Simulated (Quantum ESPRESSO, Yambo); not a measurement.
# LiBr (Fm-3m): G0W0 with Yambo, start to end, part 2 of 2

Wanted: ground state, empty states, screening and self-energy for LiBr (Fm-3m).

Quantum ESPRESSO 7.5 and Yambo 5.3.0; PBE and many-body steps on it, plane waves. Known limits of the many-body steps: not at the basis limit; no spin-orbit coupling; coarse k mesh.

So far. Step 2 (Ground state): The gap is direct, at Γ. Step 3 (Bands along the symmetry lines): The gap is 4.933 eV, −0.005 eV from the run before at this level.

## (4) Empty states on the mesh, 4×4×4 mesh, 142 bands

Level of this step: DFT, PBE, plane waves, norm-conserving pseudopotentials (Quantum ESPRESSO).

The sums over transitions need many empty states on a uniform mesh; this step solves for them.

The input, pw.in:

```
&control
  calculation = 'nscf'
  prefix = 'x'
  outdir = 'o'
  pseudo_dir = 'pseudo'
/
&system
  ibrav = 0
  nat = 2
  ntyp = 2
  ecutwfc = 76.0
  nbnd = 142
  force_symmorphic = .true.
/
&electrons
  conv_thr = 1e-9
  electron_maxstep = 80
  diago_full_acc = .true.
  diago_thr_init = 5e-6
/
ATOMIC_SPECIES
  Li 6.94 Li.upf
  Br 79.904 Br.upf
CELL_PARAMETERS angstrom
  0.0000000000 2.7506500000 2.7506500000
  2.7506500000 0.0000000000 2.7506500000
  2.7506500000 2.7506500000 0.0000000000
ATOMIC_POSITIONS crystal
  Li 0.0000000000 0.0000000000 0.0000000000
  Br 0.5000000000 0.5000000000 0.5000000000
K_POINTS automatic
  4 4 4 0 0 0
```

Launch:

```sh
$ OMP_NUM_THREADS=1 mpirun -n 4 pw.x -nk 4 -in pw.in > pw.out
```

The log of the run:

```text
[banner, memory and clock lines left out]
Program PWSCF v.7.5 starts

     Atomic positions and unit cell read from directory:
     o/x.save/

     Message from routine setup:
     using ibrav=0 with symmetry is DISCOURAGED, use correct ibrav instead

     G-vector sticks info

     bravais-lattice index     =            0
     lattice parameter (alat)  =       7.3510  a.u.
     unit-cell volume          =     280.8876 (a.u.)^3
     number of atoms/cell      =            2
     number of atomic types    =            2
     number of electrons       =        20.00
     number of Kohn-Sham states=          142
     kinetic-energy cutoff     =      76.0000  Ry
     charge density cutoff     =     304.0000  Ry
     Exchange-correlation= PBE
                           (   1   4   3   4   0   0   0)

     celldm(1)=   7.351047  celldm(2)=   0.000000  celldm(3)=   0.000000
     celldm(4)=   0.000000  celldm(5)=   0.000000  celldm(6)=   0.000000

     crystal axes: (cart. coord. in units of alat)
               a(1) = (   0.000000   0.707107   0.707107 )
               a(2) = (   0.707107   0.000000   0.707107 )
               a(3) = (   0.707107   0.707107   0.000000 )

     reciprocal axes: (cart. coord. in units 2 pi/alat)
               b(1) = ( -0.707107  0.707107  0.707107 )
               b(2) = (  0.707107 -0.707107  0.707107 )
               b(3) = (  0.707107  0.707107 -0.707107 )
     Pseudo is Norm-conserving, Zval =  3.0
     Generated using ONCVPSP code by D. R. Hamann
     Using radial grid of 1944 points,  4 beta functions with:
     Pseudo is Norm-conserving + core correction, Zval = 17.0
     Generated using ONCVPSP code by D. R. Hamann
     Using radial grid of 1098 points,  6 beta functions with:
     Li                3.00     6.94000     Li( 1.00)
     Br               17.00    79.90400     Br( 1.00)

     48 Sym. Ops., with inversion, found

   Cartesian axes

     site n.     atom                  positions (alat units)
         1        Li     tau(   1) = (   0.0000000   0.0000000   0.0000000  )
         2        Br     tau(   2) = (   0.7071068   0.7071068   0.7071068  )

     number of k points=     8
                       cart. coord. in units 2pi/alat
        k(    1) = (   0.0000000   0.0000000   0.0000000), wk =   0.0312500
        k(    2) = (   0.1767767   0.1767767  -0.1767767), wk =   0.2500000
        k(    3) = (  -0.3535534  -0.3535534   0.3535534), wk =   0.1250000
[...]
k(    7) = (  -0.7071068   0.0000000   0.0000000), wk =   0.0937500
        k(    8) = (  -0.7071068   0.3535534   0.0000000), wk =   0.1875000

     Dense  grid:    25125 G-vectors     FFT dimensions: (  45,  45,  45)

     The potential is recalculated from file :
     o/x.save/charge-density

     Starting wfcs are   11 randomized atomic wfcs +  131 random wfcs

     Band Structure Calculation

     End of band structure calculation

          k = 0.0000 0.0000 0.0000 (  3143 PWs)   bands (ev):

   -55.1748 -55.1748 -55.1721 -55.1721 -55.1721 -40.6647  -9.7462   3.6882
     3.6882   3.6882   8.6263  14.2095  14.2095  14.2095  15.9383  15.9383
    15.9383  16.9235  16.9235  17.6403  25.9515  33.1193  33.1193  33.1193
[...]
[... 6 further rows ...]
[...]
116.8713 117.2451 117.2451 117.2451 117.7371 117.7371

          k = 0.1768 0.1768-0.1768 (  3134 PWs)   bands (ev):

[...]
[... 6 further rows ...]
[...]
117.7569 118.6305 118.6305 119.4741 119.9293 119.9293

          k =-0.3536-0.3536 0.3536 (  3142 PWs)   bands (ev):

[...]
72.0947  72.0947  72.3074  78.3033  78.9197  81.1973  81.1973  81.7034
     [... 6 further rows ...]
   116.5904 116.5904 118.1999 118.2032 118.2032 118.2900 119.9516 119.9516
   121.0482 121.1961 121.3026 121.3026 121.5643 121.5643

          k = 0.3536 0.0000 0.0000 (  3122 PWs)   bands (ev):

     [... further k-points ...]

     highest occupied, lowest unoccupied level (ev):     3.6882    8.6263

     XML data file, pseudopotentials, collected wavefunctions
```

Run time: 9 s. Hardware: 4 MPI ranks of Arm Neoverse V1, shared host; peak memory 0.35 GiB; 36 s of CPU time.

This step gave:

| Quantity | Value |
| --- | --- |
| gap | 4.938 eV |
| k of the valence top | 0, 0, 0 |
| k of the conduction bottom | 0, 0, 0 |
| least direct gap | 4.938 eV |
| k points computed | 8 |
| lowest point of the top converged band, above the valence top | 114.0489 eV |

On this mesh the gap is 4.938 eV.

## (5) Conversion and set-up

This step: Yambo 5.3.0; conversion and set-up on PBE, plane waves, norm-conserving pseudopotentials.

The states are converted to the many-body program's format and the q mesh is built.

Launch:

```sh
$ (cd o/x.save; p2y > p2y.log; mv SAVE ../..); yambo > setup.log
```

The log of the run:

```text
 Yambo, version 5.3.0

 [02] CORE Variables Setup
 =========================

  [02.01] Unit cells
  ==================

  Cell kind             :  FCC
  Atoms in the cell     :  Li  Br
  number of Li atoms    :  1
  number of Br atoms    :  1

  List of atomic masses
  Mass of Li    :  6.940000
  Mass of Br    :  79.90400

  List of atomic coordinates    : [cc]
  Li1       :  0.000000  0.000000  0.000000  order 1
  Br1       :  5.197975  5.197975  5.197975  order 2

  Alat factors          :  5.197975  5.197975  5.197975 [a.u.]
  Direct lattice volume :  280.8876 [a.u.]
  Direct lattice vectors:  A[ 1 ]  A[ 2 ]  A[ 3 ]
   A[ 1 ]:  0.000000  1.000000  1.000000  [iru]
   0.000000  5.197975  5.197975  [cc]
   A[ 2 ]:  1.000000  0.000000  1.000000  [iru]
   5.197975  0.000000  5.197975  [cc]
   A[ 3 ]:  1.000000  1.000000  0.000000  [iru]
   5.197975  5.197975  0.000000  [cc]

  Recip. lattice volume :  0.883094 [a.u.]
  Recip. lattice vectors:  B[ 1 ]  B[ 2 ]  B[ 3 ]
   B[ 1 ]: -0.500000  0.500000  0.500000  [iku]
  -0.604388  0.604388  0.604388  [cc]
   B[ 2 ]:  0.500000 -0.500000  0.500000  [iku]
   0.604388 -0.604388  0.604388  [cc]
   B[ 3 ]:  0.500000  0.500000 -0.500000  [iku]
   0.604388  0.604388 -0.604388  [cc]

  [02.02] Symmetries
  ==================

  Inversion symmetry    : yes
  Spatial inversion     : yes
  Inversion index       :  25
  K-space Time-reversal : no
  Magnetic symmetries   : no
  Group table correct   : yes
  Symmetries units      :  [cc]

   [S  1]:   1.0000     -0.65936E-17 -0.65936E-17 -0.65936E-17   1.0000      0.65936E-17  0.65936E-17  0.65936E-17   1.0000
   [S  2]:  -1.0000      0.65936E-17 -0.65936E-17  0.65936E-17  -1.0000      0.65936E-17 -0.65936E-17 -0.65936E-17   1.0000
   [S  3]:  -1.0000     -0.65936E-17  0.65936E-17  0.65936E-17   1.0000     -0.65936E-17 -0.65936E-17  0.65936E-17  -1.0000
[...]
[... 36 further rows ...]
   [S 47]: -0.65936E-17   1.0000      0.65936E-17  0.65936E-17 -0.65936E-17  -1.0000       1.0000      0.65936E-17 -0.65936E-17
   [S 48]: -0.65936E-17  -1.0000     -0.65936E-17  0.65936E-17  0.65936E-17   1.0000       1.0000     -0.65936E-17  0.65936E-17

  [02.03] Reciprocal space
  ========================

  nG shells         :  280
  nG charge         :  25125
  nG WFs            :   3817
  nC WFs            :  3156
  G-vecs. in first 28 shells:  [ Number ]
     1    9   15   27   51   59   65   89  113
    137   169   181   229   259   283   307   331   339
    387   411   459   531   537   561   609   645   701
    725
  ...
  Shell energy in first 28 shells:  [ mHa ]
    0.00000      547.927      730.569      1461.14      2009.07      2191.71      2922.28      3470.20      3652.85
    4383.42      4931.34      5844.55      6392.48      6575.12      7305.69      7853.62      8036.26      8766.83
[...]
K/Q-points units:
  rlu = crystal or reduced units; cc = cartesian coordinates; iku = interal k-units

  K [1]          [rlu]:  0.000000  0.000000  0.000000
         WF components:  3143
  K [2]          [rlu]: -0.97745E-17 -0.97745E-17  0.25000
         WF components:  3134
  K [3]          [rlu]:  0.19549E-16  0.19549E-16 -0.50000
         WF components:  3142
  K [4]          [rlu]:  0.12908E-17  0.25000      0.25000
         WF components:  3122
  K [5]          [rlu]:  0.19736E-16  0.25000     -0.50000
         WF components:  3140
  [... 2 further k-points ...]
  K [8]          [rlu]:  0.250000 -0.500000 -0.250000
         WF components:  3156

  [02.05] Energies & Occupations
  ==============================

  [X] === General ===
  [X] Electronic Temperature                        :  0.000000  0.000000 [eV K]
  [X] Bosonic    Temperature                        :  0.000000  0.000000 [eV K]
  [X] Finite Temperature mode                       : no
  [X] El. density                                   :  0.48050E+24 [cm-3]
  [X] Fermi Level                                   :  3.688161 [eV]

  [X] === Gaps and Widths ===
  [X] Conduction Band Min                           :  4.938102 [eV]
  [X] Valence Band Max                              :  0.000000 [eV]
  [X] Filled Bands                                  :  10
  [X] Empty Bands                                   :   11  142
  [X] Direct Gap                                    :  4.938102 [eV]
  [X] Direct Gap localized at k                     :  1
  [X] Indirect Gap                                  :  4.938102 [eV]
  [X] Indirect Gap between kpts                     :  1  1
  [X] Last valence band width                       :  1.136711 [eV]
  [X] 1st conduction band width                     :  3.078079 [eV]

  E @ K [1]:  [eV]
   -58.863      -58.863      -58.860      -58.860      -58.860      -44.353      -13.434     -0.71259E-10
  -0.43669E-10   0.0000       4.9381       10.521       10.521       10.521       12.250       12.250
   12.25016  13.23536  13.23536  13.95210  22.26329  29.43113  29.43113  29.43113
  occ @ K [1]
[...]
E @ K [2]:  [eV]
[...]
occ @ K [2]
[...]
E @ K [3]:  [eV]
[...]
occ @ K [3]
[...]
E @ K [4]:  [eV]
[...]
occ @ K [4]
[...]
E @ K [5]:  [eV]
[...]
occ @ K [5]
[...]
[... 2 further k-points ...]
  E @ K [8]:  [eV]
[...]
occ @ K [8]
[...]
2.000000  2.000000  0.000000  0.000000  0.000000  0.000000  0.000000  0.000000
   0.000000  0.000000  0.000000  0.000000  0.000000  0.000000  0.000000  0.000000

 [03] Transferred momenta grid and indexing
 ==========================================

 IBZ Q-points                                      :   8
 BZ  Q-points                                      :   64

 K/Q-points units:
 rlu = crystal or reduced units; cc = cartesian coordinates; iku = interal k-units

 Q [1]          [rlu]:  0.000000  0.000000  0.000000
 Q [2]          [rlu]: -0.97745E-17 -0.97745E-17  0.25000
 Q [3]          [rlu]:  0.19549E-16  0.19549E-16 -0.50000
[...]
Q [7]          [rlu]: -0.25816E-17 -0.50000     -0.50000
 Q [8]          [rlu]:  0.250000 -0.500000 -0.250000

  [03.01] X indexes
  =================

   [03.01.01] Sigma indexes
   ========================

 [06] Game Over & Game summary
```

## (6) Screening and self-energy, 4×4×4 mesh, 142 bands, screening to 210.9 eV

G0W0 replaces the xc potential by the self-energy, built once from these orbitals. Only a window of levels is corrected, while the sums run over the empty bands that the input names.

This step: G0W0 on PBE, plane waves, norm-conserving pseudopotentials.

The input, gw1.in:

```
HF_and_locXC
gw0
dyson
ppa
em1d
rim_cut
RandQpts= 1000000
RandGvec= 1 RL
EXXRLvcs= 76 Ry
VXCRLvcs= 304 Ry
Chimod= "HARTREE"
% BndsRnXp
 1 | 142 |
%
NGsBlkXp= 15.5 Ry
% LongDrXp
 1 | 1 | 1 |
%
% GbndRnge
 1 | 142 |
%
DysSolver= "n"
ExtendOut
PPAPntXp= 27.21138 eV
% QPkrange
 1 | 1 | 9 | 12 |
%
```

Launch:

```sh
$ OMP_NUM_THREADS=1 mpirun -n 4 yambo -F gw1.in -J gw1 -C gw1 > gw1.log
```

The log of the run:

```text
 Yambo, version 5.3.0

 [02] CORE Variables Setup
 =========================

  [... cell, symmetries and grids as in the set-up ...]

  [02.05] Energies & Occupations
  ==============================

  [X] === General ===
  [X] Electronic Temperature                        :  0.000000  0.000000 [eV K]
  [X] Bosonic    Temperature                        :  0.000000  0.000000 [eV K]
  [X] Finite Temperature mode                       : no
  [X] El. density                                   :  0.48050E+24 [cm-3]
  [X] Fermi Level                                   :  3.688161 [eV]

  [X] === Gaps and Widths ===
  [X] Conduction Band Min                           :  4.938102 [eV]
  [X] Valence Band Max                              :  0.000000 [eV]
  [X] Filled Bands                                  :  10
  [X] Empty Bands                                   :   11  142
  [X] Direct Gap                                    :  4.938102 [eV]
  [X] Direct Gap localized at k                     :  1
  [X] Indirect Gap                                  :  4.938102 [eV]
  [X] Indirect Gap between kpts                     :  1  1
  [X] Last valence band width                       :  1.136711 [eV]
  [X] 1st conduction band width                     :  3.078079 [eV]

 [03] Transferred momenta grid and indexing
 ==========================================

 IBZ Q-points                                      :   8
 BZ  Q-points                                      :   64

 K/Q-points units:
 rlu = crystal or reduced units; cc = cartesian coordinates; iku = interal k-units

 Q [1]          [rlu]:  0.000000  0.000000  0.000000
 Q [2]          [rlu]: -0.97745E-17 -0.97745E-17  0.25000
 Q [3]          [rlu]:  0.19549E-16  0.19549E-16 -0.50000
 Q [4]          [rlu]:  0.12908E-17  0.25000      0.25000
 Q [5]          [rlu]:  0.21767E-16  0.25000      0.50000
 Q [6]          [rlu]:  0.19549E-16  0.25000     -0.25000
 Q [7]          [rlu]: -0.25816E-17 -0.50000     -0.50000
 Q [8]          [rlu]:  0.250000 -0.500000 -0.250000

 [04] Coloumb potential Random Integration (RIM)
 ===============================================

  [04.01] RIM initialization
  ==========================

  * Diagonal components only detected *

  8 x (sBL volume)        :  0.110387 [a.u.]
  sBZ random points       :  1000000
  Points outside the sBZ  :   7968281
  RL volume               :  0.883094 [a.u.]
  Integrated volume       :  0.886609 [a.u.]

  [04.02] RIM integrals
  =====================

  Gamma point sphere radius             :  0.087014 [a.u.]
  Points outside the sphere             :   800476
  [Int_sBZ(q=0) 1/q^2]*(Vol_sBZ)^(-1/3) =:  7.776341
                                 should be <:  7.795600

  Summary of Coulomb integrals for non-metallic bands |Q|[au] RIM/Bare

  Q [1] 0.100000E-4 0.997530 * Q [2] 0.261708 1.068455
  Q [4] 0.302194 1.066792 * Q [6] 0.427367 1.029758
  Q [5] 0.501132 1.022667 * Q [3] 0.523415 1.020719
  Q [7] 0.604388 1.017590 * Q [8] 0.675726 1.014588

 [05] Dipoles
 ============

  [05.01] Setup: observables and procedures
  =========================================

 [06] Dynamic Dielectric Matrix (PPA)
 ====================================

 [WR./gw1//ndb.pp]---------------------------------------------------------------
  Brillouin Zone Q/K grids (IBZ/BZ)                :    8   64    8   64
  RL vectors                                       :   3839 [WF]
  Coulomb cutoff potential                         : none
  Electronic Temperature                           :  0.000000 [K]
  Bosonic    Temperature                           :  0.000000 [K]
  PPA    diel. fun.  energies                      : Perdew, Burke & Ernzerhof(X)+Perdew, Burke & Ernzerhof(C)
  wavefunctions                                    : Perdew, Burke & Ernzerhof(X)+Perdew, Burke & Ernzerhof(C)
  Global Gauge                                     : length
  X matrix size                                    :   331
  X band range                                     :    1  142
  X e/h energy range                               : -1.000000 -1.000000 [eV]
  X Time ordering                                  : R
  X Hxc Kernel                                     : HARTREE
  X Drude frequency                                :  0.000000  0.000000
  X poles                                          :  100.0000 [o/o]
  RL vectors in the sum                            :   3839
  [r,Vnl] included                                 : yes
  Field direction                                  :  0.577350E-5  0.577350E-5  0.577350E-5
  BZ energy Double Grid                            : no
  BZ energy DbGd points                            : 0
  BZ Q point size factor                           : -1.000000
  X Optical Averaged directions                    : none

 [07] Local Exchange-Correlation + Non-Local Fock
 ================================================

 [VXC] Plane waves :  25125
 [EXS] Plane waves :   3215

 QP @ state[ 1 ] K range:  1  1
 QP @ state[ 1 ] b range:   9  12

 [xc] Functional : Perdew, Burke & Ernzerhof(X)+Perdew, Burke & Ernzerhof(C)
 [xc] LIBXC used to calculate xc functional
  PP Number of Atomic Species                      :  2
  NLCC RL compoments                               :  25125
  PP Number of Atomic Species                      :  2
  NLCC RL compoments                               :  25125

 [xc] E_xc :  -14.20358 [Ha]
      E_xc :  -28.40717 [Ry]

  Local XC kind (lXC) : Perdew, Burke & Ernzerhof(X)+Perdew, Burke & Ernzerhof(C)
  Non-Local XC kind (nlXC) : Hartree-Fock

  Corrections @ K [1] :  [eV]
 <9|nlXC|9> = -20.02583 -0.11956E-16 <9|lXC|9> = -14.96863  0.18292E-15
 <10|nlXC|10> = -20.02597 -0.21648E-16 <10|lXC|10> = -14.96863  0.81109E-22
 <11|nlXC|11> = -5.957624  0.98970E-18 <11|lXC|11> = -9.798776  0.18875E-15
 <12|nlXC|12> = -3.739340  0.81259E-18 <12|lXC|12> = -8.709828 -0.47204E-16

 [08] Dyson equation: Newton solver
 ==================================

  [08.01] G0W0 (W PPA)
  ====================

  [  GW  ] Bands range     :    1  142
  [GW/PPA] G damping       :  0.100000 [eV]

  QP @ state[ 1 ] K range:  1  1
  QP @ state[ 1 ] b range:   9  12

   Sc/G bands                                       :    1  142
   Sc/G damping                                     :  0.100000 ev
   Sc bands terminator                              : no
   Sx RL components                                 :   3215

   QP @ state[ 1 ] K range                          :  1  1
   QP @ state[ 1 ] b range                          :   9  12
   GF energies kind                                 : Perdew, Burke & Ernzerhof(X)+Perdew, Burke & Ernzerhof(C)
   GF WF`s kind                                     : Perdew, Burke & Ernzerhof(X)+Perdew, Burke & Ernzerhof(C)
   Xs energies kind                                 : Perdew, Burke & Ernzerhof(X)+Perdew, Burke & Ernzerhof(C)
   Xs WF`s kind                                     : Perdew, Burke & Ernzerhof(X)+Perdew, Burke & Ernzerhof(C)

 [11] Game Over & Game summary
```

Numbers from this step:

* G0W0 gap on the points computed: 7.879 eV
* starting gap on the mesh: 4.938 eV
* k of the valence top: 0, 0, 0
* k of the conduction bottom: 0, 0, 0
* least direct G0W0 gap on the computed points: 7.879 eV
* Z at the valence top: 0.8190
* Z at the conduction bottom: 0.8480

The gap on the mesh goes from 4.94 eV to 7.88 eV, a correction of +2.94 eV.

Limits: finite bands, cutoff and mesh; no spin-orbit coupling; coarse k mesh. v1 is the top filled band, c1 the lowest empty one. Levels before and after the correction, in eV, zero at the valence-band top of each column:

```
           conduction bottom  valence top
Kohn-Sham               4.94         0.00
     G0W0               7.88         0.00
```

```
             level  energy (eV)
Kohn-Sham  Γ v2-v1        0.000
Kohn-Sham     Γ c1        4.938
Kohn-Sham     Γ c2       10.521
     G0W0  Γ v2-v1        0.000
     G0W0     Γ c1        7.879
     G0W0     Γ c2       14.069
```

## (7) Where the time went

Times are wall times on the hardware named with each run. The host was busy with other work, so they are no guide to cost.

```
                          step     time  memory (GiB)
                  ground state    5.2 s          0.24
bands along the symmetry lines    4.3 s          0.21
      empty states on the mesh      9 s          0.35
```

## (8) What came out

| Quantity | Value |
| --- | --- |
| PBE gap | 4.93 eV, indirect (only 5 meV under the direct gap) |
| G0W0 gap on the mesh | 7.88 eV |
| GW settings | 4×4×4 mesh, 142 bands, screening to 210.9 eV, Godby-Needs plasmon pole |
| known limits | not at the basis limit; no spin-orbit coupling; coarse k mesh |

What this shows: G0W0 moves the gap on the mesh from 4.94 eV to 7.88 eV (+2.94 eV), with Z of 0.82 and 0.85 at the edges. Only 1 of the mesh's irreducible points was corrected, so a valley elsewhere could overtake. The dearest step here is «screening and self-energy». Bands and cutoff are finite, so the gap is not at the basis limit. The miss can reach some tenths of an eV and take either sign; the mesh is an error of its own. In the G0W0 run levels were corrected at 1 k point alone, so a gap called «on the mesh» is the least over those, and an edge elsewhere would be missed. The 4×4×4 mesh is coarse for this cell, which bears on the long-range parts of exchange and screening. The many-body steps are scalar-relativistic: spin-orbit coupling is not in them.

[Paths, hosts, dates, memory and timing lines, banners, echoed tables and standing remarks are left out of the program output.]

[Logs are printed without paths, hosts, clocks, repeated set-up lines and the standing remarks that a program may print on its own settings, such as how far it seeks lower states.]

[Runs of the session that timed out or met a known fault of the program may be left out.]

[Hosts, paths, dates, database ids (printed as entryN), source tags and the programs' standing remarks are cut or masked in the printed files.]
